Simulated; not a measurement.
# Trilayer T-CdI2: surface electronic structure, part 2 of 4

Aim: the bands that angle-resolved photoemission would see on trilayer T-CdI2, and the vacuum level. Spin–orbit coupling is left out of the bands unless a step names it.

DFT, PBEsol, plane-wave PAW, default files, scalar-relativistic.

So far: The starting structure; Relaxing the atoms.

### 3. Bands by layer

This is the main run. States are solved along the surface zone's path and weighed by where they lie along the normal, since photoemission sees the top layers.

Contents of input.yaml:

```yaml
crystal:
  lattice:
    - [4.2440000002, 0.0, 0.0]
    - [-2.1220000001, 3.6754118138, 0.0]
    - [0.0, 0.0, 32.1365256]
  atoms:
    - { symbol: I, position: [0.3333333333, 0.6666666667, 0.752655919] }
    - { symbol: Cd, position: [0.0, 0.0, 0.7003761503] }
    - { symbol: I, position: [0.6666666667, 0.3333333333, 0.6483611291] }
    - { symbol: I, position: [0.3333333333, 0.6666666667, 0.5519090857] }
    - { symbol: Cd, position: [0.0, 0.0, 0.5] }
    - { symbol: I, position: [0.6666666667, 0.3333333333, 0.4480909143] }
    - { symbol: I, position: [0.3333333333, 0.6666666667, 0.3516388709] }
    - { symbol: Cd, position: [0.0, 0.0, 0.2996238497] }
    - { symbol: I, position: [0.6666666667, 0.3333333333, 0.247344081] }
kpoints:
  mp_grid: { grid: [6, 6, 1] }
scf:
  occupations: { method: fermi_dirac, width: 0.02 }
  n_extra_bands: 17
hamiltonian:
  xc: pbesol
  pseudopotentials: { kind: paw }
output:
  forces: true
  write_potential: true
  volumetric_format: []
  dos:
    projected: true
    de: 0.05
    e_range: [-30, 12]
    method: { smearing: { sigma: 0.12, scheme: gaussian } }
  eigenstates:
    kpoints:
      - [0.33333333, 0.33333333, 0.0]
      - [0.31666667, 0.31666667, 0.0]
      - [0.3, 0.3, 0.0]
      - [0.28333333, 0.28333333, 0.0]
      - [0.26666667, 0.26666667, 0.0]
      - [0.25, 0.25, 0.0]
      # [... 40 more points ...]
      - [0.36666667, 0.26666667, 0.0]
      - [0.35, 0.3, 0.0]
    e_range: [-8.0, 6.0]
    unfold:
      supercell_matrix: [[1, 0, 0], [0, 1, 0], [0, 0, 1]]
      layers:
        axis: 3
        edges: [0.122875, 0.325632, 0.421712, 0.578288, 0.674368, 0.877125]
```

Command:

```bash
$ dft run input.yaml --threads 4 --pin off --max-ram 11264MiB --backend cpu --events-out ev --progress --plain --runs-dir out
```

Numbers of over 12 decimals in the logs are rounded to 6 here.

Output:

```text
[...]
Crystal: 9 atoms, lattice volume = 501.280 Å³
Basis set: ecut = 420 eV, 9737 PW (Γ), exchange–correlation on 60×60×432 points (8 copies of the dense FFT grid, shifted against one another)
Bands: 98, of which v1, the nominal top of the filled ones, is band 81 counted from 1 (80 counted from 0)
Symmetry: 12 space group operations
[...]
k-points: 7 of 36
[...]
SCF iter   1: F=—  HF=-69150.890346 eV  |F-HF|=—  |Δ(HF+E_count)|=         —  Δρ=2.51e-3  dr2=2.92e-2  ethr=1.77e-3  ⟨swp⟩=12.0  Hψ=3425  notcnv=0  defer=8
[...]
SCF iter   8: F=-69150.883529 eV  HF=-69150.883529 eV  |F-HF|=4.32e-9  |Δ(HF+E_count)|=   3.27e-7  Δρ=1.52e-6  dr2=1.79e-8  ethr=6.17e-11  ⟨swp⟩=19.9  Hψ=5803  notcnv=0
SCF 1 converged in 8 iterations: F = -69150.883529 eV  dr2 = 1.79e-8
[...]
NSCF: frozen V_eff on 48 k-points
SCF converged after 8 iterations
Free energy (F): -69150.883529 eV
[...]
Internal energy: -69150.883529 eV  (E = F + TS)
E sigma→0 (E₀):  -69150.883529 eV
Fermi energy:    2.893979 eV
[...]
--- Forces (eV/Å), atoms counted from 1 ---
  atom   1  I      0.00000000     0.00000000     0.07177087
  atom   2  Cd     0.00000000    -0.00000000     0.04672125
  atom   3  I      0.00000000    -0.00000000     0.03298582
  atom   4  I     -0.00000000     0.00000000    -0.00380882
  atom   5  Cd    -0.00000000    -0.00000000     0.00000000
  atom   6  I     -0.00000000    -0.00000000     0.00380882
  atom   7  I      0.00000000     0.00000000    -0.03298582
  atom   8  Cd    -0.00000000     0.00000000    -0.04672125
  atom   9  I      0.00000000    -0.00000000    -0.07177087
  max |Σ_I F_I| component: 1.39e-17 eV/Å
--- Band table (eV; the first three rows and the last of 7) ---
  k-point 0: bands = [... 77 lower, 1.5855, 1.5855, 1.6432, 1.6432, 4.2327, 4.6835, 5.1937, 5.9125, ... 13 higher]
  k-point 1: bands = [... 77 lower, 1.4270, 1.5807, 1.6800, 1.6850, 4.9026, 5.0401, 5.2004, 6.6175, ... 13 higher]
  k-point 2: bands = [... 77 lower, 1.2631, 1.4680, 1.5017, 1.6192, 4.2614, 4.5490, 4.7805, 6.6768, ... 13 higher]
  k-point 6: bands = [... 77 lower, 1.0611, 1.0611, 1.4705, 1.4705, 4.3923, 4.7985, 5.2136, 7.3855, ... 13 higher]
```

It took 79 s on 4 threads of Arm Neoverse N1, shared host; peak memory 1.9 GiB; 5.2 min of CPU time.

Numbers from this step:

* free energy: -69150.8835 eV
* zero of energy: valence-band maximum
* share of occupied states in no projected shell: 0.0098 of the occupied states in the window
* ionisation potential, upper face: 6.215 eV
* upper vacuum level less the lowest empty level (Kohn–Sham affinity): 3.887 eV
* ionisation potential, lower face: 6.215 eV
* gap on the path: 2.328 eV

A(k,E), total over k along the path and E. Zero: valence-band maximum.

Ten even steps from '0' (0.0 eV⁻¹) to '9' (12.4 eV⁻¹), each cell a mean:
```
223456565411111356654444554432
233234422368886433223333334432
111222345310001221111000122111
000000000230002322122333200000
000000000003331000000000000000
111111223211111221100000000011
222222100121112111222100023222
000000000000100000001222210000
000000000000000000000000000000
000000000000000000000000000000
000000000000000000000000000000
222232234678997555444333322222
333334565687678864333344444333
212343345521112345544433322112
334443442000000023222233344433
654333200000000000222111112456
111100011111111111111222222111
333333321111111112233322222333
000000000000000000000011110000
000000000000000000000000000000
000000000000000000000000000000
000000000000000000000000000000
```
Columns: k along the path (Å⁻¹) from 0 to 2.34; rows upwards: E (eV) from -6.49 to 6.91.

A(k,E), top over k along the path and E. Zero: valence-band maximum.

Values in eV⁻¹, 12 rows by 16 columns, each cell a mean:
```
0.89 0.96 1.27 1.26 1.17 1.21 1.56 1.36 1.30 1.55 1.37 1.35 1.31 1.39 1.27 0.91
0.32 0.35 0.46 0.76 1.04 0.83 0.31 0.54 0.93 0.59 0.53 0.52 0.55 0.55 0.37 0.32
0.07 0.05 0.05 0.08 0.11 0.31 0.55 0.48 0.16 0.11 0.06 0.06 0.07 0.04 0.04 0.07
0.53 0.54 0.55 0.53 0.51 0.53 0.53 0.53 0.52 0.53 0.56 0.44 0.34 0.50 0.55 0.53
0.03 0.03 0.03 0.02 0.03 0.03 0.06 0.04 0.03 0.03 0.06 0.18 0.28 0.11 0.04 0.03
0.03 0.04 0.04 0.05 0.06 0.08 0.11 0.09 0.07 0.06 0.05 0.05 0.05 0.04 0.04 0.03
0.75 0.74 0.76 1.11 1.30 1.86 2.12 2.05 1.58 1.05 0.99 1.00 1.00 0.98 0.82 0.75
0.58 0.84 1.06 1.07 1.15 0.58 0.29 0.38 0.88 1.23 1.03 0.95 0.97 0.94 0.82 0.59
1.28 1.04 0.79 0.41 0.12 0.15 0.18 0.17 0.12 0.28 0.54 0.55 0.47 0.56 0.93 1.27
0.57 0.56 0.56 0.55 0.52 0.45 0.41 0.43 0.48 0.54 0.56 0.63 0.69 0.66 0.58 0.57
0.04 0.04 0.03 0.02 0.02 0.02 0.02 0.02 0.02 0.02 0.03 0.04 0.06 0.05 0.04 0.04
0.01 0.01 0.01 0.01 0.01 0.01 0.01 0.01 0.01 0.01 0.01 0.01 0.01 0.01 0.01 0.01
```
Columns: k along the path (Å⁻¹) from 0 to 2.34; rows upwards: E (eV) from -6.49 to 6.91.

A(k,E), middle over k along the path and E. Zero: valence-band maximum.

Values in eV⁻¹, 12 rows by 16 columns, each cell a mean:
```
0.76 1.10 1.59 1.80 1.38 1.24 1.39 1.35 1.37 1.53 1.26 1.26 1.21 1.29 1.29 0.82
0.50 0.48 0.52 0.76 1.09 0.74 0.28 0.41 0.92 0.78 0.73 0.74 0.77 0.81 0.53 0.51
0.12 0.07 0.06 0.09 0.15 0.56 0.89 0.81 0.27 0.16 0.08 0.10 0.12 0.06 0.05 0.12
0.62 0.69 0.72 0.70 0.69 0.64 0.60 0.61 0.64 0.66 0.70 0.56 0.48 0.67 0.70 0.63
0.05 0.04 0.03 0.03 0.04 0.05 0.10 0.06 0.04 0.04 0.10 0.25 0.33 0.13 0.05 0.05
0.05 0.05 0.06 0.08 0.11 0.13 0.16 0.14 0.13 0.11 0.08 0.07 0.07 0.06 0.05 0.05
0.86 0.94 1.07 1.53 1.97 2.76 3.29 3.08 2.26 1.54 1.42 1.41 1.38 1.33 1.00 0.85
0.90 1.11 1.46 1.37 1.59 0.95 0.41 0.61 1.40 1.67 1.39 1.23 1.27 1.12 1.07 0.91
1.87 1.60 1.15 0.86 0.24 0.21 0.25 0.23 0.19 0.54 0.85 0.77 0.65 0.86 1.43 1.85
0.85 0.84 0.80 0.74 0.65 0.52 0.44 0.47 0.58 0.70 0.79 1.03 1.11 1.08 0.97 0.86
0.07 0.06 0.04 0.03 0.03 0.02 0.03 0.03 0.02 0.03 0.04 0.08 0.12 0.10 0.08 0.07
0.01 0.01 0.01 0.01 0.01 0.01 0.01 0.01 0.01 0.01 0.01 0.01 0.02 0.01 0.01 0.01
```
Columns: k along the path (Å⁻¹) from 0 to 2.34; rows upwards: E (eV) from -6.49 to 6.91.

Peaks of A(k,E) at the labelled points: for each region the eleven nearest the zero at most, each over 6 % of that point's highest, and the highest may be left out; weight and spread sum the levels within three half widths or 0.3 eV, so near peaks share levels. Peaks of the spectral function, the first 40 of 99 rows:

```tsv
point	weight on	E (eV)	A (1/eV)	weight near the peak	rms spread of levels (eV)
K	total	-3.91	7.482	3	0.081
K	total	-2.87	9.011	4	0.138
K	total	-2.59	10.11	7	0.225
K	total	-2.29	11.44	4	0.085
K	total	-1.99	5.569	2	0.096
K	total	-1.09	8.335	2	0
K	total	-0.63	8.494	2	0
K	total	-0.21	8.359	2	0
K	total	2.71	4.202	1	0
K	total	3.11	4.294	1	0
K	total	3.53	4.198	1	0
K	top	-3.91	1.948	0.656	0.065
K	top	-2.87	1.043	0.751	0.122
K	top	-2.59	2.564	1.369	0.196
K	top	-2.29	2.649	0.894	0.079
K	top	-2.01	0.981	0.904	0.111
K	top	-1.09	1.714	0.407	0
K	top	-0.63	2.409	0.584	0
K	top	-0.21	1.209	0.277	0
K	top	2.71	0.697	0.159	0
K	top	3.11	1.388	0.335	0
K	top	3.53	0.809	0.188	0
K	middle	-4.05	2.682	0.965	0.094
K	middle	-3.85	1.756	0.965	0.094
K	middle	-2.87	4.094	1.06	0.071
K	middle	-2.31	3.615	1.281	0.084
K	middle	-1.99	2.009	0.433	0.028
K	middle	-1.09	2.774	0.682	0
K	middle	-0.63	0.583	0.092	0
K	middle	-0.21	3.298	0.817	0
K	middle	2.71	1.683	0.416	0
K	middle	3.53	1.757	0.435	0
K	middle	5.71	2.677	0.673	0
Γ	total	-3.85	4.254	1	0
Γ	total	-3.49	4.32	1	0
Γ	total	-3.09	4.206	1	0
Γ	total	-1.49	4.309	1	0
Γ	total	-0.81	5.769	3	0.123
Γ	total	-0.47	16.47	8	0.132
Γ	total	-0.11	20.04	9	0.12
```

The DOS has structure finer than the step of the table below, so its rows give means over 1 eV, whole bins alone (the curve runs from -14.1 to 6.98 eV). Peaks (eV: height): total -11.5: 30.3, -7.4: 88.2, -0.7: 15.5, 6.5: 14.5; I 5p -3.9: 6.90, -1.7: 11.2, -0.7: 14.7, -0.2: 14.9; Cd 4d -7.4: 86.1; I 5s -11.5: 28.9; Cd 5s -11.9: 0.588, -3.9: 4.05, 3.1: 3.51.

* holds the states left over by the projection beside any projected weight of its own. The DOS by E, zero at the valence-band maximum; means over each step; values in states/eV/cell:

```tsv
E (eV)	total	I 5p	Cd 4d	I 5s	Cd 5s	Cd 5p*
-13	0.00288	0	0	0.00239	4.8e-4	0
-12	8.30	0.0700	0.174	7.69	0.360	0.0126
-11	3.69	0.0187	0.125	3.52	0.0213	0.00699
-10	0	0	0	0	0	0
-9	0	0	0	0	0	0
-8	7.75	0.203	7.50	0.0326	0.00353	0.00765
-7	22.3	0.353	21.6	0.248	0.0137	0.0153
-6	0	0	0	0	0	0
-5	0	3.9e-5	0	0	2.1e-5	0
-4	5.20	3.17	0.0715	0.191	1.73	0.0320
-3	4.45	3.96	0.0472	0.0893	0.244	0.118
-2	8.46	7.98	0.0786	0.0385	0.0825	0.284
-1	10.6	10.1	0.177	0.0259	0.0435	0.250
0	7.27	7.02	0.177	0.00503	0.0139	0.0576
1	0	0	0	0	0	0
2	0.379	0.129	6.1e-4	0.00684	0.205	0.0375
3	5.25	1.96	0.00523	0.102	2.62	0.563
4	0.535	0.143	3.3e-4	0.0139	0.188	0.190
5	3.13	0.0857	4.1e-4	0.00919	0.0799	2.95
6	10.4	0.258	0.00188	0.0101	0.0907	10.0
```

Sums over each group's atoms; a table of it gives point samples, which can step over narrow peaks. DOS of the group against E, zero at the valence-band maximum; 7 of 12 lines; values in states/eV:

```tsv
E (eV)	other layers: I 5p	layer 2: Cd 4d	other layers: Cd 4d	middle: Cd 4d	other layers: I 5s	layer 1: I 5p	layer 3: I 5p
-13	0	0	0	0	0	0	0
-12	0.0426	0.00742	0.00742	0.0133	3.10	0.00732	0.0111
-11	9.3e-6	4.8e-5	4.8e-5	3.1e-5	0.00210	0	2.7e-6
-10	0	0	0	0	0	0	0
-9	0	0	0	0	0	0	0
-8	0.00178	0.0180	0.0180	0.0344	9.2e-5	2.9e-4	3.1e-4
-7	0.0283	0.823	0.823	0.581	0.0542	0.00784	0.00834
-6	0	0	0	0	0	0	0
-5	0	0	0	0	0	0	0
-4	3.15	0.0360	0.0360	0.0444	0.119	0.600	0.790
-3	3.15	0.0139	0.0139	0.0225	0.0366	0.631	0.784
-2	5.17	0.0270	0.0270	0.0206	0.0163	1.45	1.36
-1	5.91	0.0474	0.0474	0.0672	0.0194	1.79	1.02
0	5.93	0.0667	0.0667	0.0845	0.00321	1.12	1.45
1	0	0	0	0	0	0	0
2	0.00270	0	0	0	9.5e-5	6.4e-4	5.8e-4
3	1.67	0.00240	0.00240	0.00214	0.0555	0.458	0.461
4	4.8e-4	0	0	0	1.7e-4	2.3e-5	1.5e-4
5	0.0967	2.1e-4	2.1e-4	3.3e-4	0.0126	0.0253	0.0235
6	0.158	5.1e-4	5.1e-4	7.2e-4	0.00703	0.0402	0.0361
```

This run's widths, added to any smearing of the DOS itself: Gaussian 0.45 eV, Lorentzian 0.2 eV plus 0.05 an eV of depth. Intensity against binding energy, zero at the valence-band maximum; values in % of the maximum within 13 eV:

```tsv
binding energy (eV)	21.2 eV	40.8 eV	1486.7 eV	2150 eV	8047.8 eV
-1.0	3.19	0.284	0.667	0.852	2.72
-0.5	9.59	0.563	1.73	2.30	7.87
0.0	59.6	2.66	9.94	13.4	47.8
0.5	95.9	4.32	15.6	21.1	75.4
1.0	78.4	3.40	12.6	17.1	61.6
1.5	69.6	2.80	11.2	15.3	55.5
2.0	62.0	2.58	10.1	13.8	50.1
2.5	46.5	2.11	7.90	10.7	38.5
3.0	35.0	1.83	6.38	8.57	31.1
3.5	29.8	1.90	6.46	8.65	33.1
4.0	26.1	2.04	6.20	8.20	30.9
4.5	8.63	1.66	2.87	3.45	10.0
5.0	4.48	2.08	2.51	2.71	5.06
5.5	4.58	3.24	3.49	3.62	5.09
6.0	6.86	6.00	6.17	6.27	7.42
6.5	15.6	15.1	15.2	15.3	16.2
7.0	57.1	57.2	57.0	57.0	57.6
7.5	96.1	95.8	96.0	96.0	95.8
8.0	34.6	34.1	34.5	34.6	35.5
8.5	10.4	10.1	10.4	10.6	12.3
9.0	4.85	4.64	5.00	5.16	7.69
9.5	2.84	2.69	3.21	3.45	7.27
10.0	1.89	1.81	2.67	3.08	9.59
10.5	-	1.42	3.20	4.05	17.7
11.0	-	1.53	6.50	8.86	47.0
11.5	-	1.98	12.4	17.4	97.6
12.0	-	1.34	8.89	12.5	70.4
12.5	-	0.733	3.73	5.16	28.2
13.0	-	0.491	1.73	2.32	11.8
13.5	-	0.376	1.03	1.34	6.30
14.0	-	0.306	0.709	0.901	3.96
```

Maxima picked by a test of local sharpness, so broad peaks and shoulders can be missing; peaks within 0.45 eV of a curve's cut are left out. Valence peaks, by row:

```tsv
photon energy (eV)	binding energy (eV)	height (% of the maximum within 13 eV)	main shell	its share (%)
21.2	7.391	100	Cd 4d	95.94
21.2	3.741	31.03	I 5p	96.15
21.2	0.5411	96.15	I 5p	98.53
40.8	7.391	100	Cd 4d	99.86
40.8	0.5411	4.339	I 5p	67.9
1487	11.59	12.67	I 5s	86.78
1487	7.391	100	Cd 4d	98.89
1487	3.741	7.036	I 5p	64.36
1487	0.4911	15.61	I 5p	90.65
2150	11.59	17.76	I 5s	90.12
2150	7.391	100	Cd 4d	98.42
2150	3.741	9.416	I 5p	66.85
2150	0.4911	21.15	I 5p	92.9
8048	11.59	100	I 5s	97.18
8048	7.391	99.77	Cd 4d	92.42
8048	3.741	36.34	I 5p	64.86
8048	0.4911	75.48	I 5p	97.22
```

From the valence-band maximum. The planar mean, electrostatic potential by z:

```tsv
z (Å)	planar mean, electrostatic potential (eV)
0	6.21
1	6.21
2	6.21
3	6.21
4	6.21
5	6.21
6	6.05
7	3.04
8	-0.0609
9	-1.48
10	-2.03
11	-0.841
12	0.909
13	5.06
14	-0.180
15	-1.55
16	-2.63
17	-1.62
18	-0.134
19	4.75
20	1.97
21	-0.383
22	-1.70
23	-1.69
24	-0.405
25	1.82
26	5.97
27	6.20
28	6.21
29	6.21
30	6.21
31	6.21
```

The spectra weight each projected shell by its atomic cross section (Dirac–Hartree–Slater) and angular factor, for linear light with the analyser at 54.7° from the polarisation. Broadening, on top of any smearing of the DOS itself: a Gaussian of 0.45 eV and a Lorentzian of 0.2 eV plus 0.05 times the binding energy (full widths), Fermi edge at 20 K. Each atom is damped by exp[−depth/(λ cos θ)], θ = 30° from the normal, λ from the universal curve. Curves are cut 10 eV under the photon energy, above any shell that the free atom's threshold puts out of reach, or at the lower edge of the window: 10.5 eV at 21.2 eV, 14.1 eV at 40.8 eV, 14.1 eV at 1486.7 eV, 14.1 eV at 2150 eV and 14.1 eV at 8047.8 eV. A star in tables and legends marks shells that hold the states left over by the projection (1.0 % of the filled ones), a stand-in for orbitals that the files don't project on. Dipole terms alone, which is rough above 3 keV; no background, satellites or final-state effects.

How the area divides among the shells (%):

```tsv
shell	21.2 eV	40.8 eV	1486.7 eV	2150 eV	8047.8 eV
I 5s	0.0	0.6	9.9	12.8	32.4
I 5p	69.0	6.0	21.9	26.8	41.8
Cd 5s	0.0	0.1	0.8	1.0	2.5
Cd 4d	30.8	93.3	67.3	59.2	23.1
```

Cross sections used, in Mb an electron:

```tsv
shell	21.2 eV	40.8 eV	1486.7 eV	2150 eV	8047.8 eV
I 5s	-	0.050	9.6e-4	4.9e-4	3.8e-5
I 5p	1.9	0.19	7.5e-4	3.7e-4	1.8e-5
Cd 5s	0.0084	0.029	3.6e-4	1.9e-4	1.4e-5
Cd 4d	0.96	3.6	0.0026	9.0e-4	1.1e-5
```

Regions along c: top from 21.7 to 28.2 Å, middle from 13.6 to 18.6 Å.

States with weight above 0.08 nearest the zero at K of the zone, within the window kept, -4.1 to 7.0 eV (levels that the program groups as degenerate share a row):

```tsv
E (eV)	weight, total	weight, top	weight, middle
-2.87	2.00	0.20	0.98
-2.59	2.00	0.56	0.07
-2.42	1.00	0.14	0.49
-2.29	2.00	0.48	0.70
-2.18	1.00	0.28	0.01
-1.99	1.00	0.15	0.42
-1.10	2.00	0.41	0.68
-0.62	2.00	0.58	0.09
-0.21	2.00	0.28	0.82
2.71	1.00	0.16	0.42
```

States with weight above 0.08 nearest the zero at Γ of the zone, within the window kept, -4.1 to 7.0 eV (levels that the program groups as degenerate share a row):

```tsv
E (eV)	weight, total	weight, top	weight, middle
-1.49	1.00	0.20	0.29
-0.82	1.00	0.29	0.06
-0.56	2.00	0.10	1.18
-0.47	2.00	0.34	0.19
-0.38	2.00	0.43	0.60
-0.21	2.00	0.49	0.88
-0.16	1.00	0.16	0.36
-0.10	2.00	0.59	0.09
-0.04	2.00	0.29	0.79
2.55	1.00	0.20	0.35
```

States with weight above 0.08 nearest the zero at M of the zone, within the window kept, -4.1 to 7.0 eV (levels that the program groups as degenerate share a row):

```tsv
E (eV)	weight, total	weight, top	weight, middle
-1.69	1.00	0.30	0.05
-1.56	1.00	0.27	0.02
-1.44	1.00	0.21	0.35
-1.28	1.00	0.21	0.33
-0.71	1.00	0.17	0.32
-0.50	1.00	0.17	0.47
-0.47	1.00	0.29	0.06
-0.43	1.00	0.17	0.37
-0.28	1.00	0.28	0.02
-0.11	1.00	0.13	0.44
```

The largest force component on a free atom is 0.072 eV/Å. The relaxation held a dispersion term that this run leaves out, so the two needn't agree; the term doesn't enter the levels.

[end of part 2 of 4]

[Logs are printed without paths, hosts, clocks, repeated set-up lines and the standing remarks that a program may print on its own settings, such as how far it seeks lower states.]

[Hosts, paths, dates, database ids (printed as entryN), source tags and the programs' standing remarks are cut or masked in the printed files.]

[Maps of the electrostatic potential energy from the program leave out the sawtooth potential of an applied field or a dipole correction, so their vacuum need not be flat; work functions include it.]
